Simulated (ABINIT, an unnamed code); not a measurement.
# AlAs (F-43m): G0W0 on several meshes in ABINIT, part 2 of 2

Wanted: mesh dependence and cost of G0W0 for AlAs (F-43m).

ABINIT 10.8.3; PBE and many-body steps on it, plane waves. Known limits of the many-body steps: not at the basis limit; exchange with frozen shells missing; no spin-orbit coupling; coarse k mesh.

So far. Step 4 (6×6×6): The gap on the mesh goes from 1.44 eV to 2.52 eV, a correction of +1.08 eV. Step 5 (Empty states on the mesh, 4×4×4 mesh, 183 bands): On this mesh the gap is 1.436 eV.

## (6) Screening, 4×4×4 mesh, 175 bands, screening to 212.2 eV

This step: RPA screening on PBE, plane waves, norm-conserving pseudopotentials.

Contents of run.abi:

```
acell 3*1.0 Angstrom
rprim 
  0.000000000000 2.830400000000 2.830400000000
  2.830400000000 0.000000000000 2.830400000000
  2.830400000000 2.830400000000 -0.000000000000
ntypat 2
znucl 13 33
natom 2
typat 1 2
xred 
  0.000000000000 0.000000000000 0.000000000000
  0.250000000000 0.250000000000 0.250000000000
pp_dirpath "pseudos"
pseudos "Al.upf, As.upf"
ecut 38
ngkpt 4 4 4
nshiftk 1
shiftk 0 0 0
kptopt 1
chksymbreak 0
istwfk *1
occopt 1
irdwfk 1
optdriver 3
nband 175
ecuteps 7.8
inclvkb 2
awtr 1
symchi 1
indata_prefix "in"
outdata_prefix "out"
tmpdata_prefix "tmp"
```

Started as:

```bash
> OMP_NUM_THREADS=1 mpirun -n 4 abinit run.abi > log
```

The program printed:

```text
.Version 10.8.3 of ABINIT. v10.8.2 released Aug 2026.

 Symmetries : space group F-4 3 m (#216); Bravais cF (face-center cubic)
[... echo of the input left out ...]
== DATASET  1 ==================================================================
-   mpi_nproc: 4, omp_nthreads: 1 (-1 if OMP is not activated)

--- !DatasetInfo
iteration_state: {dtset: 1, }
dimensions: {natom: 2, nkpt: 8, mband: 175, nsppol: 1, nspinor: 1, nspden: 1, mpw: 3479, }
cutoff_energies: {ecut:  38.0, pawecutdg:  -1.0, }
electrons: {nelect:   1.80000000E+01, charge:   0.00000000E+00, occopt:   1.00000000E+00, tsmear:   1.00000000E-02, }

 SCREENING: Calculation of the susceptibility and dielectric matrices

 Based on a program developped by R.W. Godby, V. Olevano, G. Onida, and L. Reining.
 Incorporated in ABINIT by V. Olevano, G.-M. Rignanese, and M. Torrent.
.Using double precision arithmetic ; gwpc =  8

[... cell and pseudopotentials left out ...]
--------------------------------------------------------------------------------

 ==== K-mesh for the wavefunctions ====
 Number of points in the irreducible wedge :     8
[... list of points left out ...]
 Together with 24 symmetry operations and time-reversal symmetry
 yields    64 points in the full Brillouin Zone.

 ==== Q-mesh for the screening function ====
 Number of points in the irreducible wedge :     8
[... list of points left out ...]
 Together with 24 symmetry operations and time-reversal symmetry
 yields    64 points in the full Brillouin Zone.

 setmesh: FFT mesh size selected  =    32x   32x   32
          total number of points  =        32768

 vcoul_init : cutoff-mode = AUXILIARY_FUNCTION
 q-points for optical limit:   1
     1)      0.000010    0.000020    0.000030

- screening: taking advantage of time-reversal symmetry
- Maximum band index for partially occupied states nbvw = 9
- Remaining bands to be divided among processors   nbcw = 166
- Number of bands treated by each node ~41

 Number of electrons calculated from density =   18.0000; Expected =   18.0000
 average of density, n =  0.058817
 r_s =    1.5952
 omega_plasma =   23.3941 [eV]

 calculating chi0 at frequencies [eV] :
  1    0.000000E+00    0.000000E+00
  2    0.000000E+00    2.339413E+01

--------------------------------------------------------------------------------
  q-point number  1        q = ( 0.000000, 0.000000, 0.000000) [r.l.u.]
--------------------------------------------------------------------------------
[... chi0 elements left out ...]
 For q-point:  0.000010 0.000020 0.000030
  dielectric constant =  14.2782
  dielectric constant without local fields =  16.0151

  Average fulfillment of the sum rule on Im[epsilon] for q-point    1 :     82.38  [%]
[... wings left out ...]
  q-point number  2        q = ( 0.250000, 0.000000, 0.000000) [r.l.u.]
--------------------------------------------------------------------------------
[... chi0 elements left out ...]
  Average fulfillment of the sum rule on Im[epsilon] for q-point    2 :     95.53  [%]

 [... 6 further q-points ...]
```

Numbers from this step:

* ε∞ with local fields, on this mesh, along the program's q direction: 14.28
* the same without local fields: 16.02
* plasma frequency: 23.39 eV
* plane waves in the screening matrix: 331

## (7) 4×4×4

This step: G0W0 on PBE, plane waves, norm-conserving pseudopotentials.

run.abi: that of step 6 with these lines changed.

```diff
@@ -23,8 +23,17 @@
 irdwfk 1
-optdriver 3
+optdriver 4
 nband 175
+gwcalctyp 0
+ecutsigx 38
+symsigma 1
+nkptgw 2
+kptgw 
+  0.0000000000 0.0000000000 0.0000000000
+  0.5000000000 0.5000000000 0.0000000000
+bdgw 
+  7 13
+  8 11
 ecuteps 7.8
-inclvkb 2
-awtr 1
-symchi 1
+irdscr 1
+ppmodel 1
 indata_prefix "in"
```

The program printed:

```text
.Version 10.8.3 of ABINIT. v10.8.2 released Aug 2026.

 Symmetries : space group F-4 3 m (#216); Bravais cF (face-center cubic)
[... echo of the input left out ...]
== DATASET  1 ==================================================================
-   mpi_nproc: 4, omp_nthreads: 1 (-1 if OMP is not activated)

--- !DatasetInfo
iteration_state: {dtset: 1, }
dimensions: {natom: 2, nkpt: 8, mband: 175, nsppol: 1, nspinor: 1, nspden: 1, mpw: 3479, }
cutoff_energies: {ecut:  38.0, pawecutdg:  -1.0, }
electrons: {nelect:   1.80000000E+01, charge:   0.00000000E+00, occopt:   1.00000000E+00, tsmear:   1.00000000E-02, }

 SIGMA: Calculation of the GW corrections

 Based on a program developped by R.W. Godby, V. Olevano, G. Onida, and L. Reining.
 Incorporated in ABINIT by V. Olevano, G.-M. Rignanese, and M. Torrent.
.Using double precision arithmetic ; gwpc =  8

[... cell and pseudopotentials left out ...]
--------------------------------------------------------------------------------

 ==== K-mesh for the wavefunctions ====
 Number of points in the irreducible wedge :     8
[... list of points left out ...]
 Together with 24 symmetry operations and time-reversal symmetry
 yields    64 points in the full Brillouin Zone.

 ==== Q-mesh for screening function ====
 Number of points in the irreducible wedge :     8
[... list of points left out ...]
 Together with 24 symmetry operations and time-reversal symmetry
 yields    64 points in the full Brillouin Zone.

 vcoul_init : cutoff-mode = AUXILIARY_FUNCTION
 q-points for optical limit:   1
     1)      0.000010    0.000020    0.000030
 setmesh: FFT mesh size selected  =    45x   45x   45
          total number of points  =        91125

 Number of electrons calculated from density =   18.0000; Expected =   18.0000
[...]
number of omega for Sigma on real axis              0
 max omega for Sigma on real axis  [eV]           0.00
 zcut for avoiding poles [eV]                     0.10

 EPSILON^-1 parameters (SCR file):
 dimension of the eps^-1 matrix on file            331
 dimension of the eps^-1 matrix used               331
 number of plane-waves for wavefunctions          3479
 number of bands                                   175
 number of q-points in IBZ                           8
 number of frequencies                               2
 number of real frequencies                          1
 number of imag frequencies                          1

 matrix elements of self-energy operator (all in [eV])

 Perturbative Calculation

--- !SelfEnergy_ee
iteration_state: {dtset: 1, }
kpoint     : [   0.000,    0.000,    0.000, ]
spin       : 1
KS_gap     :    2.045
QP_gap     :    3.103
Delta_QP_KS:    1.058
data: !SigmaeeData |
     Band     E0 <VxcDFT>   SigX SigC(E0)      Z dSigC/dE  Sig(E)    E-E0       E
        7   3.572 -12.480 -15.265   1.334   0.782  -0.278 -13.614  -1.135   2.437
        8   3.572 -12.480 -15.265   1.334   0.782  -0.278 -13.614  -1.135   2.437
        9   3.572 -12.480 -15.265   1.334   0.782  -0.278 -13.614  -1.135   2.437
[...]
--- !SelfEnergy_ee
iteration_state: {dtset: 1, }
kpoint     : [   0.500,    0.500,    0.000, ]
spin       : 1
KS_gap     :    3.609
QP_gap     :    4.680
Delta_QP_KS:    1.071
data: !SigmaeeData |
     Band     E0 <VxcDFT>   SigX SigC(E0)      Z dSigC/dE  Sig(E)    E-E0       E
[...]
10   5.009  -8.299  -4.581  -3.807   0.801  -0.248  -8.370  -0.072   4.937
       11   5.873  -8.962  -5.073  -3.843   0.798  -0.253  -8.925   0.037   5.910

== END DATASET(S) ==============================================================
================================================================================

 -outvars: echo values of variables after computation  --------
           etotal      0.0000000000E+00
            nband         175
             nkpt           8
          spgroup         216
 [... the other variables as echoed above ...]

 Calculation completed.
```

This step gave:

```yaml
g0w0_gap_on_the_points_computed: 2.500 eV
starting_gap_on_the_mesh: 1.436 eV
k_of_the_valence_top: 0, 0, 0
k_of_the_conduction_bottom: 0.5, 0.5, 0
z_at_the_valence_top: 0.782
z_at_the_conduction_bottom: 0.801
least_direct_g0w0_gap_on_the_computed_points: 3.103 eV
```

Against G0W0 in ABINIT (6×6×6 mesh, 175 bands, screening to 212.2 eV, Godby-Needs plasmon pole), the gap moves by −0.017 eV.

## (8) Side by side

```tsv
run	mesh	bands	screening cutoff (eV)	DFT gap (eV)	gap on the mesh (eV)	direct (eV)	ε∞ used
6×6×6	6×6×6	175	212.2	1.436	2.517	3.101	10.14
4×4×4	4×4×4	175	212.2	1.436	2.500	3.103	14.28
```

## (9) Results

```yaml
6x6x6: 2.517 eV
4x4x4: 2.500 eV
known_limits: not at the basis limit; exchange with frozen shells missing; no spin-orbit coupling; coarse k mesh
```

**Reading.** 4×4×4: −0.017 eV against 6×6×6. Bands and cutoff are finite, so the gap is not at the basis limit. The miss can reach some tenths of an eV and take either sign; the mesh is an error of its own. In the G0W0 runs levels were corrected at 2 k points alone, so a gap called «on the mesh» is the least over those, and an edge elsewhere would be missed. The norm-conserving file of at least one element keeps a d shell over frozen s and p shells of the same row. Exchange with those shells is missing from the self-energy, an error of 0.3 to 0.9 eV in cases checked, whose sign depends on which edge lies on those atoms. The many-body steps are scalar-relativistic: spin-orbit coupling is not in them.

[Paths, hosts, dates, memory and timing lines, banners, echoed tables and standing remarks are left out of the program output.]

[Logs are printed without paths, hosts, clocks, repeated set-up lines and the standing remarks that a program may print on its own settings, such as how far it seeks lower states.]

[Runs of the session that timed out or met a known fault of the program may be left out.]

[Hosts, paths, dates, database ids (printed as entryN), source tags and the programs' standing remarks are cut or masked in the printed files.]

[G0W0 gaps are taken among the corrected bands and points alone; a level outside them can change the order at an edge.]

[Where the unnamed code stands beside ABINIT at settings called matched, ABINIT's density can come from a denser mesh and the files from another edition; pairs whose starting gaps differed by over 0.03 eV were left out, so agreement reads better than it is.]
